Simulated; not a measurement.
# Phonons of MoSe2 (P6_3/mmc) against volume

Aim: how do the optical modes of MoSe2 (P6_3/mmc) move with volume?

Method: DFT LDA, scalar-relativistic, plane waves, PAW; PAW set soft_1.

Experimental background.

For MoSe2, 2H (pristine commercial platelets on fused silica), “Mn-Intercalated MoSe2 under pressure: electronic structure and vibrational characterization of a dilute magnetic semiconductor” (2019, arxiv:1906.09923) gives, by XRD, Rietveld refinement: lattice constant a 3.285 ± 0.003 Å; lattice constant c 12.921 ± 0.003 Å.

For MoSe2, 2H (commercial single crystal, 300 K), “Raman Scattering with infrared excitation resonant with MoSe2 indirect band gap” (2022, arxiv:2208.02505) gives, by Raman scattering: Raman mode (A1g) 243.5 cm⁻¹; Raman mode (E2g(1)) 285 cm⁻¹.

The database entry behind the starting cell has ideal inner coordinates that were not refined, so it need not match the best structure at ambient conditions.

### 1. The structure

Symmetry: P6_3/mmc, No. 194, hexagonal system. Conventional cell: a = 3.288 Å, b = 3.288 Å, c = 12.900 Å, α = 90.00°, β = 90.00°, γ = 120.00°. Se has 3 Mo at 2.49 Å nearest. Nearest to Mo lie 6 Se at 2.49 Å. Farther neighbours and most contacts between anions are not listed.

As a file:

```cif
data_structure
_symmetry_space_group_name_H-M 'P6_3/mmc'
_symmetry_Int_Tables_number 194
_cell_length_a 3.2880
_cell_length_b 3.2880
_cell_length_c 12.9000
_cell_angle_alpha 90.000
_cell_angle_beta 90.000
_cell_angle_gamma 120.000
_cell_volume 120.78
loop_
_atom_site_label
_atom_site_type_symbol
_atom_site_symmetry_multiplicity
_atom_site_Wyckoff_symbol
_atom_site_fract_x
_atom_site_fract_y
_atom_site_fract_z
_atom_site_occupancy
Se1 Se 4 f 0.33333 0.66667 0.62500 1
Mo1 Mo 2 c 0.33333 0.66667 0.25000 1
```

### 2. Relaxation

Harmonic phonons are second derivatives at a point where the forces vanish, and they are wanted at zero stress, so atoms and cell are relaxed first.

input.yaml

```yaml
crystal:
  lattice:
    - [3.288, 0.0, 0.0]
    - [-1.644, 2.8474915276, 0.0]
    - [0.0, 0.0, 12.9]
  atoms:
    - { symbol: Se, position: [0.33333333, 0.66666667, 0.625] }
    - { symbol: Se, position: [0.66666667, 0.33333333, 0.125] }
    - { symbol: Se, position: [0.33333333, 0.66666667, 0.875] }
    - { symbol: Se, position: [0.66666667, 0.33333333, 0.375] }
    - { symbol: Mo, position: [0.33333333, 0.66666667, 0.25] }
    - { symbol: Mo, position: [0.66666667, 0.33333333, 0.75] }
kpoints:
  mp_grid: { grid: [9, 9, 2] }
hamiltonian:
  xc: lda
  pseudopotentials: { kind: paw, paw: { folder: soft_1 }, xc_functional: pbe }
scf:
  occupations: { method: gaussian, width: 0.02 }
output:
  forces: true
  stress: true
  eigenvalues: true
  write_density: true
  write_potential: true
  elf: true
  volumetric_format: npy
relax:
  adjacent_minimum: "off"
  f_tol: 0.005
  max_steps: 80
  cell: { stress_tol: 0.05 }
```

Launch:

```bash
$ dft run input.yaml --threads 8 --pin off --max-ram 16384MiB --backend cpu --events-out ev --progress --plain --runs-dir out
```

Numbers of over 12 decimals in the logs are rounded to 6 here.

The program printed:

```text
Engine: dft, aarch64-unknown-linux-gnu
Pseudopotentials: kind: paw
Pseudopotential: Se, paw, valence charge 16, recommended cutoff 420 eV (normal), soft_1/Se.paw
Pseudopotential: Mo, paw, valence charge 14, recommended cutoff 420 eV (normal), soft_1/Mo.paw
Functional definition: SPW92
  exchange = slater_x
  correlation = pw_c
Crystal: 6 atoms, lattice volume = 120.777 Å³
Basis set: ecut = 420 eV, 2395 PW (Γ)
Bands: 56, of which v1, the nominal top of the filled ones, is band 46 counted from 1 (45 counted from 0)
Symmetry: 24 space group operations
Space group: P63/mmc (ITA 194), of the structure as read, at distance tolerance 4.9e-5 Å
k-points: 24 of 162
Non-local potential: Se, projectors of the file, l = 0: 2, l = 1: 2, l = 2: 3, l = 3: 1
Non-local potential: Mo, projectors of the file, l = 0: 3, l = 1: 2, l = 2: 2, l = 3: 1
PAW form: soft (Blöchl's): semilocal exchange-correlation on the pseudo side does not see the compensation charge
PAW frozen core: Se, regenerated for the run's functional, and the local potential with it (the file was generated under x = pbe(κ = 0.804, μ = 0.219515), c = pbe(β = 0.066725))
PAW frozen core: Mo, regenerated for the run's functional, and the local potential with it (the file was generated under x = pbe(κ = 0.804, μ = 0.219515), c = pbe(β = 0.066725))
PAW one-centre angular grid: Se, 590 points (default); XC on 64 Gauss nodes
PAW one-centre angular grid: Mo, 590 points (default); XC on 64 Gauss nodes
Initial density: superposition of atomic densities (chi_scale 0.1, normalization cell, long waves kept (reshape's long-wave potential 0.08 eV rms))
Initial wavefunctions: pseudopotential atomic-orbital guess
Functional: x = slater, c = lda
SCF iter   1: F=—  HF=-31224.614337 eV  |F-HF|=—  |Δ(HF+E_count)|=         —  Δρ=4.31e-2  dr2=4.87e0  ethr=3.10e-3  ⟨swp⟩=6.5  Hψ=4831  notcnv=0
preconditioner: auto → Resta (q_TF=auto, 2.607 Å⁻¹)  ε∞=6.2  [insulator: Δε(μ)=0.442 eV  Ē_g=8.929 eV  σ=0.020 eV  W_gap=1.00  n_scr=40 (ndim 8)  ℏωp=20.3 eV  f_vac=0.026  D(μ)=0.00/eV (n_scr^D=0)  ε∞_Penn≈6.2]
SCF iter   2: F=—  HF=-31223.588166 eV  |F-HF|=—  |Δ(HF+E_count)|=    1.03e0  Δρ=2.52e-2  dr2=1.41e0  ethr=3.10e-3  ⟨swp⟩=2.0  Hψ=1883  notcnv=0  defer=50
SCF iter   3: F=—  HF=-31223.159468 eV  |F-HF|=—  |Δ(HF+E_count)|=   4.29e-1  Δρ=6.38e-3  dr2=1.26e-1  ethr=1.53e-3  ⟨swp⟩=2.7  Hψ=1846  notcnv=0  defer=51
SCF iter   4: F=—  HF=-31223.143794 eV  |F-HF|=—  |Δ(HF+E_count)|=   1.57e-2  Δρ=3.08e-3  dr2=1.97e-2  ethr=1.37e-4  ⟨swp⟩=2.5  Hψ=1854  notcnv=0  defer=51
SCF iter   5: F=—  HF=-31223.140748 eV  |F-HF|=—  |Δ(HF+E_count)|=   3.05e-3  Δρ=8.44e-4  dr2=1.45e-3  ethr=2.14e-5  ⟨swp⟩=2.1  Hψ=1655  notcnv=0  defer=50
SCF iter   6: F=—  HF=-31223.140665 eV  |F-HF|=—  |Δ(HF+E_count)|=   8.35e-5  Δρ=2.21e-4  dr2=8.78e-5  ethr=1.58e-6  ⟨swp⟩=2.0  Hψ=1653  notcnv=0  defer=50
SCF iter   7: F=—  HF=-31223.140676 eV  |F-HF|=—  |Δ(HF+E_count)|=   1.16e-5  Δρ=6.94e-5  dr2=5.15e-6  ethr=9.55e-8  ⟨swp⟩=2.0  Hψ=2352  notcnv=0  defer=50
SCF iter   8: F=—  HF=-31223.140673 eV  |F-HF|=—  |Δ(HF+E_count)|=   3.10e-6  Δρ=3.35e-5  dr2=1.03e-6  ethr=5.60e-9  ⟨swp⟩=2.0  Hψ=2350  notcnv=0  defer=50
SCF iter   9: F=-31223.140674 eV  HF=-31223.140674 eV  |F-HF|=2.06e-8  |Δ(HF+E_count)|=   7.02e-7  Δρ=7.40e-6  dr2=6.49e-8  ethr=1.09e-10  ⟨swp⟩=13.7  Hψ=9967  notcnv=0
SCF 1 converged in 9 iterations: F = -31223.140674 eV  dr2 = 6.49e-8
  greatest PAW one-centre occupation: 1.000 electrons in one spin orbital (limit 2), on the Se atom at site 2 (counted from 0), in its partial waves of l = 2
relax step   1: F+E_penalty+E_count = -31223.14067398 eV  Δ(F+E_penalty+E_count) = +0.000e0 eV  max|allowed force component| = 5.783e-1 eV/Å  Δτ_max = 0.0000 Å  P = +0.561 GPa  Ω = 120.777 Å³  (9 SCF iters, dr2 threshold 1.00e-7 eV, accepted)
Crystal: 6 atoms, lattice volume = 106.851 Å³
Basis set: ecut = 420 eV, 2059 PW (Γ)
Initial density: handed on by an earlier stage of this run
Initial wavefunctions: those handed on with the density
iter 1 solved again at ethr=9.31e-4 eV; its pass at ethr=3.10e-3 eV (dr2=8.57e-1 eV) is discarded
SCF iter   1: F=—  HF=-31222.988567 eV  |F-HF|=—  |Δ(HF+E_count)|=         —  Δρ=1.73e-2  dr2=8.58e-1  ethr=9.31e-4  ⟨swp⟩=1.6  Hψ=6759  notcnv=0
preconditioner: auto → Resta (q_TF=auto, 2.661 Å⁻¹)  ε∞=6.9  [insulator: Δε(μ)=0.726 eV  Ē_g=8.906 eV  σ=0.020 eV  W_gap=1.00  n_scr=40 (ndim 8)  ℏωp=21.6 eV  f_vac=0.004  D(μ)=0.00/eV (n_scr^D=0)  ε∞_Penn≈6.9]
SCF iter   2: F=—  HF=-31222.862531 eV  |F-HF|=—  |Δ(HF+E_count)|=   1.26e-1  Δρ=8.41e-3  dr2=2.15e-1  ethr=9.31e-4  ⟨swp⟩=2.1  Hψ=1596  notcnv=0
SCF iter   3: F=—  HF=-31222.823223 eV  |F-HF|=—  |Δ(HF+E_count)|=   3.93e-2  Δρ=2.07e-3  dr2=3.74e-3  ethr=2.34e-4  ⟨swp⟩=3.0  Hψ=2078  notcnv=0
SCF iter   4: F=—  HF=-31222.823094 eV  |F-HF|=—  |Δ(HF+E_count)|=   1.29e-4  Δρ=4.92e-4  dr2=4.07e-4  ethr=4.07e-6  ⟨swp⟩=2.0  Hψ=2679  notcnv=0  defer=15
SCF iter   5: F=—  HF=-31222.822368 eV  |F-HF|=—  |Δ(HF+E_count)|=   7.25e-4  Δρ=2.09e-4  dr2=6.03e-5  ethr=4.42e-7  ⟨swp⟩=2.0  Hψ=2404  notcnv=0  defer=15
SCF iter   6: F=—  HF=-31222.822394 eV  |F-HF|=—  |Δ(HF+E_count)|=   2.55e-5  Δρ=7.26e-5  dr2=6.16e-6  ethr=6.55e-8  ⟨swp⟩=2.0  Hψ=2017  notcnv=0  defer=15
SCF iter   7: F=-31222.822393 eV  HF=-31222.822393 eV  |F-HF|=1.42e-7  |Δ(HF+E_count)|=   7.70e-7  Δρ=1.91e-5  dr2=2.63e-7  ethr=6.52e-10  ⟨swp⟩=8.4  Hψ=10572  notcnv=0
SCF 2 converged in 7 iterations: F = -31222.822393 eV  dr2 = 2.63e-7
  greatest PAW one-centre occupation: 1.000 electrons in one spin orbital (limit 2), on the Se atom at site 3 (counted from 0), in its partial waves of l = 2
relax step   2: F+E_penalty+E_count = -31222.82239336 eV  Δ(F+E_penalty+E_count) = +3.183e-1 eV  max|allowed force component| = 9.923e-1 eV/Å  Δτ_max = 0.1833 Å  P = +2.830 GPa  Ω = 106.851 Å³  energy of the carried Pulay correction = +2.210e-3 eV  (7 SCF iters, dr2 threshold 6.00e-7 eV, rejected (line search))
Crystal: 6 atoms, lattice volume = 118.054 Å³
Basis set: ecut = 420 eV, 2347 PW (Γ)
iter 1 solved again at ethr=5.31e-4 eV; its pass at ethr=3.10e-3 eV (dr2=4.88e-1 eV) is discarded
SCF iter   1: F=—  HF=-31223.298607 eV  |F-HF|=—  |Δ(HF+E_count)|=         —  Δρ=1.22e-2  dr2=4.94e-1  ethr=5.31e-4  ⟨swp⟩=1.6  Hψ=6048  notcnv=0
preconditioner: auto → Resta (q_TF=auto, 2.617 Å⁻¹)  ε∞=6.5  [insulator: Δε(μ)=0.910 eV  Ē_g=8.705 eV  σ=0.020 eV  W_gap=1.00  n_scr=40 (ndim 8)  ℏωp=20.5 eV  f_vac=0.040  D(μ)=0.00/eV (n_scr^D=0)  ε∞_Penn≈6.5]
SCF iter   2: F=—  HF=-31223.221136 eV  |F-HF|=—  |Δ(HF+E_count)|=   7.75e-2  Δρ=6.96e-3  dr2=7.55e-2  ethr=5.31e-4  ⟨swp⟩=2.8  Hψ=1793  notcnv=0
SCF iter   3: F=—  HF=-31223.204137 eV  |F-HF|=—  |Δ(HF+E_count)|=   1.70e-2  Δρ=2.97e-3  dr2=3.31e-2  ethr=8.20e-5  ⟨swp⟩=2.1  Hψ=1922  notcnv=0  defer=8
SCF iter   4: F=—  HF=-31223.199428 eV  |F-HF|=—  |Δ(HF+E_count)|=   4.71e-3  Δρ=1.31e-3  dr2=1.94e-3  ethr=3.59e-5  ⟨swp⟩=2.8  Hψ=1919  notcnv=0  defer=12
SCF iter   5: F=—  HF=-31223.199218 eV  |F-HF|=—  |Δ(HF+E_count)|=   2.10e-4  Δρ=2.32e-4  dr2=1.12e-4  ethr=2.11e-6  ⟨swp⟩=2.0  Hψ=2414  notcnv=0  defer=12
SCF iter   6: F=—  HF=-31223.199076 eV  |F-HF|=—  |Δ(HF+E_count)|=   1.42e-4  Δρ=1.47e-4  dr2=2.42e-5  ethr=1.22e-7  ⟨swp⟩=2.0  Hψ=2380  notcnv=0  defer=12
SCF iter   7: F=—  HF=-31223.199096 eV  |F-HF|=—  |Δ(HF+E_count)|=   2.03e-5  Δρ=3.74e-5  dr2=1.99e-6  ethr=2.63e-8  ⟨swp⟩=2.0  Hψ=2380  notcnv=0  defer=12
SCF iter   8: F=—  HF=-31223.199098 eV  |F-HF|=—  |Δ(HF+E_count)|=   1.56e-6  Δρ=1.22e-5  dr2=1.16e-7  ethr=2.16e-9  ⟨swp⟩=2.0  Hψ=2380  notcnv=0  defer=12
SCF iter   9: F=—  HF=-31223.199098 eV  |F-HF|=—  |Δ(HF+E_count)|=   5.85e-8  Δρ=1.92e-6  dr2=5.59e-9  ethr=1.26e-10  ⟨swp⟩=2.8  Hψ=2438  notcnv=0  defer=12
SCF iter  10: F=—  HF=-31223.199098 eV  |F-HF|=—  |Δ(HF+E_count)|=   1.35e-9  Δρ=4.61e-7  dr2=2.53e-10  ethr=6.08e-12  ⟨swp⟩=2.0  Hψ=2365  notcnv=0  defer=12
SCF iter  11: F=-31223.199098 eV  HF=-31223.199098 eV  |F-HF|=2.18e-11  |Δ(HF+E_count)|=  2.91e-11  Δρ=9.42e-8  dr2=1.12e-11  ethr=1.00e-12  ⟨swp⟩=7.7  Hψ=6358  notcnv=0
SCF 3 converged in 11 iterations: F = -31223.199098 eV  dr2 = 1.12e-11
relax step   3: F+E_penalty+E_count = -31223.19909787 eV  Δ(F+E_penalty+E_count) = -5.842e-2 eV  max|allowed force component| = 2.097e-1 eV/Å  Δτ_max = 0.0647 Å  P = -1.878 GPa  Ω = 118.054 Å³  energy of the carried Pulay correction = +4.118e-4 eV  (11 SCF iters, accepted)
[...]
relax step   4: F+E_penalty+E_count = -31223.20852654 eV  Δ(F+E_penalty+E_count) = -9.429e-3 eV  max|allowed force component| = 1.348e-2 eV/Å  Δτ_max = 0.0003 Å  P = +0.263 GPa  Ω = 116.239 Å³  energy of the carried Pulay correction = +6.917e-4 eV  (6 SCF iters, dr2 threshold 6.00e-7 eV, accepted)
[...]
relax step   5: F+E_penalty+E_count = -31223.20882564 eV  Δ(F+E_penalty+E_count) = -2.991e-4 eV  max|allowed force component| = 7.339e-4 eV/Å  Δτ_max = 0.0014 Å  P = -0.004 GPa  Ω = 116.398 Å³  energy of the carried Pulay correction = +6.670e-4 eV  (5 SCF iters, dr2 threshold 3.04e-7 eV, accepted)
Initial wavefunctions: pseudopotential atomic-orbital guess (no wavefunctions were taken with the density)
iter 1 solved again at ethr=4.70e-8 eV; its pass at ethr=3.10e-3 eV (dr2=4.32e-5 eV) is discarded
SCF iter   1: F=—  HF=-31223.208168 eV  |F-HF|=—  |Δ(HF+E_count)|=         —  Δρ=4.06e-5  dr2=5.95e-7  ethr=4.70e-8  ⟨swp⟩=3.9  Hψ=8838  notcnv=0
preconditioner: auto → Resta (q_TF=auto, 2.623 Å⁻¹)  ε∞=6.5  [insulator: Δε(μ)=0.841 eV  Ē_g=8.779 eV  σ=0.020 eV  W_gap=1.00  n_scr=40 (ndim 8)  ℏωp=20.7 eV  f_vac=0.027  D(μ)=0.00/eV (n_scr^D=0)  ε∞_Penn≈6.5]
SCF iter   2: F=—  HF=-31223.208167 eV  |F-HF|=—  |Δ(HF+E_count)|=   7.09e-7  Δρ=2.41e-5  dr2=2.48e-7  ethr=6.47e-10  ⟨swp⟩=2.0  Hψ=2266  notcnv=0
SCF iter   3: F=—  HF=-31223.208167 eV  |F-HF|=—  |Δ(HF+E_count)|=   1.56e-8  Δρ=5.65e-6  dr2=4.91e-8  ethr=2.70e-10  ⟨swp⟩=2.3  Hψ=1730  notcnv=0
SCF iter   4: F=—  HF=-31223.208167 eV  |F-HF|=—  |Δ(HF+E_count)|=   1.21e-8  Δρ=2.26e-6  dr2=1.10e-8  ethr=5.34e-11  ⟨swp⟩=2.1  Hψ=2296  notcnv=0
SCF iter   5: F=—  HF=-31223.208167 eV  |F-HF|=—  |Δ(HF+E_count)|=   1.14e-9  Δρ=8.27e-7  dr2=7.17e-10  ethr=1.20e-11  ⟨swp⟩=1.9  Hψ=1404  notcnv=0
SCF iter   6: F=-31223.208167 eV  HF=-31223.208167 eV  |F-HF|=7.28e-12  |Δ(HF+E_count)|=  2.04e-10  Δρ=1.45e-7  dr2=2.95e-11  ethr=1.00e-12  ⟨swp⟩=4.8  Hψ=6932  notcnv=0
SCF 6 converged in 6 iterations: F = -31223.208167 eV  dr2 = 2.95e-11
relax step   6: F+E_penalty+E_count = -31223.20816721 eV  Δ(F+E_penalty+E_count) = +6.584e-4 eV  max|allowed force component| = 5.375e-4 eV/Å  Δτ_max = 0.0000 Å  P = -0.004 GPa  Ω = 116.398 Å³  stress off target by 1.07e-2 GPa  SCF on the basis re-selected at this cell (its energy is not comparable with the rows above)  (6 SCF iters)
basis re-selected at this cell: Δ(F+E_penalty+E_count) = +6.584e-4 eV, ΔP = -0.000 GPa vs the last step (what re-selecting the basis moved, of the pressure what is left beyond the Pulay correction that the steps carried, after the strain that the cell walked since its last selection, with what the two solves' SCF thresholds leave and, on support functions, any second-order correction that the steps lacked; it is no m [...]
SCF converged after 6 iterations
Free energy (F): -31223.208167 eV
Harris-Foulkes:  -31223.208167 eV  (|F-HF|=7.28e-12)
Internal energy: -31223.208167 eV  (E = F + TS)
E sigma→0 (E₀):  -31223.208167 eV
Fermi energy:    12.914102 eV
--- Per-component energies (eV) ---
  E_band       = -1632.416372
  E_kinetic    = 1296.504230
  E_local      = -12406.591459  (includes V_loc(G=0)·N_el)
  E_nonlocal   = -1093.374890
  E_hartree    = 6240.383102
  E_xc         = -693.099896
  E_vxc        = -805.664985  (∫ρ·V_xc dr)
  E_paw        = -14383.422339  (= ΣΔE_a)
  E_vpaw       = -1104.054003  (= ΣTr[D̂ρ^β])
  E_aug_tail   = -0.001424  (compensation charges beyond the density's cutoff)
  E_ewald      = -10193.420562
  E_core_change = 9.815071  (= ΣΔE_core)
  E_smearing   = -0.000000  (= −TS)
  E_closure    = 0.000000  (closes the sum)
  Σ components = -31223.208167   (vs F -31223.208167, Δ=0.00e0)
--- Forces (eV/Å), atoms counted from 1 ---
  atom   1  Se    -0.00000000     0.00000000     0.00053753
  atom   2  Se     0.00000000    -0.00000000     0.00053753
  atom   3  Se    -0.00000000     0.00000000    -0.00053753
  atom   4  Se     0.00000000    -0.00000000    -0.00053753
  atom   5  Mo     0.00000000     0.00000000     0.00000000
  atom   6  Mo     0.00000000    -0.00000000    -0.00000000
  max |Σ_I F_I| component: 6.94e-18 eV/Å
--- Stress (GPa, compression-positive) ---
       -0.010688      -0.000000       0.000000
       -0.000000      -0.010688       0.000000
        0.000000       0.000000       0.008240
  P = ⅓ Tr σ = -0.0044 GPa (-0.044 kbar)
--- Band table (eV; the first three rows and the last of 24) ---
  k-point 0: bands = [... 42 lower, 10.9706, 11.2307, 11.7498, 12.4944, 15.0486, 15.0486, 15.1274, 15.1274, ... 6 higher]
  k-point 1: bands = [... 42 lower, 10.9434, 10.9434, 12.3115, 12.3115, 15.0675, 15.0675, 15.0675, 15.0675, ... 6 higher]
  k-point 2: bands = [... 42 lower, 10.9404, 11.2781, 11.9261, 12.1860, 14.6329, 14.6726, 14.7718, 14.8833, ... 6 higher]
  k-point 23: bands = [... 42 lower, 9.8410, 9.8410, 12.0240, 12.0240, 13.6927, 13.6927, 14.5538, 14.5538, ... 6 higher]
--- Relaxed structure (5 steps of the walk, 4 accepted, 1 SCFs on fresh bases) ---
  F+E_penalty+E_count = -31223.20816721 eV   max|allowed force component| = 5.375e-4 eV/Å   (the final SCF, on the basis selected at the relaxed cell)
  cell:  # Å, volume = 116.3978 Å³
    - [3.248272, 0, 0]
    - [-1.624136, 2.813086, 0]
    - [0, 0, 12.738245]
  atoms:
    - { symbol: Se, position: [0.333333, 0.666667, 0.619899] }
    - { symbol: Se, position: [0.666667, 0.333333, 0.119899] }
    - { symbol: Se, position: [0.333333, 0.666667, 0.880101] }
    - { symbol: Se, position: [0.666667, 0.333333, 0.380101] }
    - { symbol: Mo, position: [0.333333, 0.666667, 0.25] }
    - { symbol: Mo, position: [0.666667, 0.333333, 0.750000] }
```

Run time: 11 s. Hardware: 8 threads of Arm Neoverse V1, shared host; peak memory 0.69 GiB.

The steps of the relaxation:

```
step  energy less that of the first step (eV)  largest force component (eV/Å)  pressure (GPa)  volume (Å³)
   1                                   0.0000                          0.5783            0.56       120.78
   2                                   0.3183                          0.9923            2.83       106.85
   3                                  -0.0584                          0.2097           -1.88       118.05
   4                                  -0.0679                          0.0135            0.26       116.24
   5                                  -0.0682                          0.0007            0.00       116.40
  6*                                  -0.0675                          0.0005            0.00       116.40
```

Relaxation steps marked * repeat the geometry before them on a plane-wave basis chosen anew for their cell, so energy and pressure can jump there. Relaxation step 2 was tried and not accepted.

Forces are held to the 24 operations that the run works with; a distortion that breaks them can't arise in this run.

```
conventional cell, symmetrised  before   after  change
                         a (Å)   3.288   3.248  -1.2 %
                         b (Å)   3.288   3.248  -1.2 %
                         c (Å)  12.900  12.738  -1.3 %
              volume (Å³/atom)   20.13   19.40  -3.6 %
```

The atoms that moved most (Å, as changes of fractional coordinates times the final cell):

```
atom     dx     dy      dz  length
 Se1  0.000  0.000  -0.065   0.065
 Se4  0.000  0.000   0.065   0.065
 Se2  0.000  0.000  -0.065   0.065
 Se3  0.000  0.000   0.065   0.065
```

Numbers from this step:

| Property | Result |
| --- | --- |
| pressure | -0.004379 GPa |
| gap on the k-mesh | 0.8406 eV |
| volume per atom | 19.40 Å³ |

ELF in the ac plane at fractional y = 0.333, with atoms of Se and Mo within 0.2 Å of it. It is the smooth field of the valence electrons, not physical close to the nuclei.

Values, 24 rows by 14 columns, each cell a mean:
```
0.24 0.35 0.41 0.39 0.30 0.18 0.10 0.06 0.05 0.05 0.05 0.05 0.07 0.12
0.60 0.68 0.71 0.70 0.64 0.50 0.32 0.17 0.09 0.06 0.06 0.11 0.22 0.41
0.67 0.71 0.71 0.71 0.68 0.61 0.48 0.33 0.21 0.16 0.17 0.25 0.39 0.56
0.62 0.66 0.67 0.66 0.64 0.55 0.42 0.30 0.24 0.22 0.22 0.25 0.34 0.49
0.33 0.44 0.49 0.47 0.38 0.28 0.30 0.42 0.53 0.59 0.57 0.48 0.35 0.27
0.21 0.24 0.30 0.28 0.21 0.29 0.53 0.69 0.65 0.51 0.57 0.69 0.64 0.41
0.22 0.28 0.35 0.33 0.24 0.26 0.45 0.63 0.68 0.63 0.65 0.67 0.55 0.34
0.45 0.55 0.58 0.57 0.50 0.38 0.30 0.30 0.37 0.42 0.40 0.33 0.28 0.32
0.66 0.69 0.69 0.69 0.67 0.61 0.48 0.34 0.24 0.20 0.21 0.27 0.40 0.55
0.66 0.71 0.72 0.72 0.68 0.59 0.44 0.28 0.16 0.12 0.13 0.20 0.34 0.52
0.50 0.61 0.66 0.64 0.56 0.40 0.23 0.11 0.06 0.04 0.04 0.07 0.15 0.30
0.12 0.18 0.22 0.21 0.15 0.10 0.08 0.10 0.15 0.18 0.17 0.12 0.09 0.08
0.20 0.08 0.04 0.05 0.13 0.33 0.53 0.69 0.78 0.82 0.80 0.75 0.63 0.44
0.53 0.25 0.10 0.14 0.39 0.68 0.79 0.82 0.79 0.75 0.77 0.81 0.81 0.76
0.63 0.38 0.20 0.26 0.52 0.72 0.74 0.60 0.34 0.18 0.24 0.47 0.69 0.75
0.58 0.35 0.21 0.25 0.47 0.68 0.73 0.66 0.49 0.36 0.41 0.58 0.71 0.72
0.29 0.19 0.16 0.17 0.24 0.39 0.53 0.59 0.60 0.58 0.59 0.60 0.57 0.47
0.22 0.29 0.34 0.33 0.26 0.21 0.21 0.24 0.26 0.26 0.26 0.25 0.23 0.20
0.21 0.23 0.26 0.25 0.23 0.24 0.29 0.35 0.38 0.38 0.38 0.37 0.33 0.26
0.41 0.23 0.16 0.18 0.32 0.53 0.65 0.68 0.64 0.59 0.61 0.66 0.68 0.61
0.62 0.39 0.23 0.28 0.52 0.71 0.73 0.60 0.35 0.19 0.25 0.47 0.68 0.74
0.61 0.34 0.16 0.22 0.49 0.72 0.77 0.69 0.51 0.38 0.43 0.61 0.75 0.76
0.43 0.18 0.07 0.10 0.30 0.60 0.76 0.83 0.85 0.85 0.85 0.85 0.81 0.70
0.10 0.06 0.05 0.05 0.08 0.16 0.31 0.45 0.57 0.63 0.61 0.52 0.38 0.23
```
Columns run along a (3.2 Å), rows up along c (12.7 Å). Atoms in or near the plane, at fractional coordinates: Se at (0.67, 0.12), Se at (0.67, 0.38), Mo at (0.67, 0.75).

Valence density in the ac plane at fractional y = 0.333, with atoms of Se and Mo within 0.2 Å of it. It is the smooth field of the valence electrons, not physical close to the nuclei.

Values in e/Å³, 24 rows by 14 columns, each cell a mean:
```
 0  0  0  0  0  0  0  0  0  0  0  0  0  0
 0  0  0  0  0  0  0  0  0  0  0  0  0  0
 0  1  1  1  0  0  0  0  0  0  0  0  0  0
 0  0  0  0  0  0  0  0  0  0  0  0  0  0
 0  0  0  0  0  0  1  1  2  3  3  2  1  1
 0  0  0  0  0  1  2  4  6  7  6  5  3  1
 0  0  0  0  0  1  1  3  5  6  5  4  2  1
 0  0  0  0  0  0  0  1  1  1  1  1  1  0
 0  1  1  1  0  0  0  0  0  0  0  0  0  0
 0  0  0  0  0  0  0  0  0  0  0  0  0  0
 0  0  0  0  0  0  0  0  0  0  0  0  0  0
 0  0  0  0  0  0  0  0  0  0  0  0  0  0
 0  0  0  0  0  0  0  0  0  0  0  0  0  0
 0  0  0  0  0  0  1  1  2  4  3  2  1  0
 0  0  0  0  0  1  1  4 18 40 30 10  2  1
 0  0  0  0  0  1  1  2  6 12  9  4  1  1
 0  0  0  0  0  0  0  1  1  1  1  1  1  0
 0  1  1  1  1  0  0  0  0  0  0  0  0  0
 0  1  1  1  0  0  0  0  0  0  0  0  0  0
 0  0  0  0  0  0  1  1  1  2  1  1  1  1
 0  0  0  0  0  1  1  3 14 30 23  8  2  1
 0  0  0  0  0  0  1  3 11 23 18  6  2  1
 0  0  0  0  0  0  0  1  1  1  1  1  0  0
 0  0  0  0  0  0  0  0  0  0  0  0  0  0
```
Columns run along a (3.2 Å), rows up along c (12.7 Å). Atoms in or near the plane, at fractional coordinates: Se at (0.67, 0.12), Se at (0.67, 0.38), Mo at (0.67, 0.75).

(Continued in part 2 of 4.)

[Logs are printed without paths, hosts, clocks, repeated set-up lines and the standing remarks that a program may print on its own settings, such as how far it seeks lower states.]

[Hosts, paths, dates, database ids (printed as entryN), source tags and the programs' standing remarks are cut or masked in the printed files.]
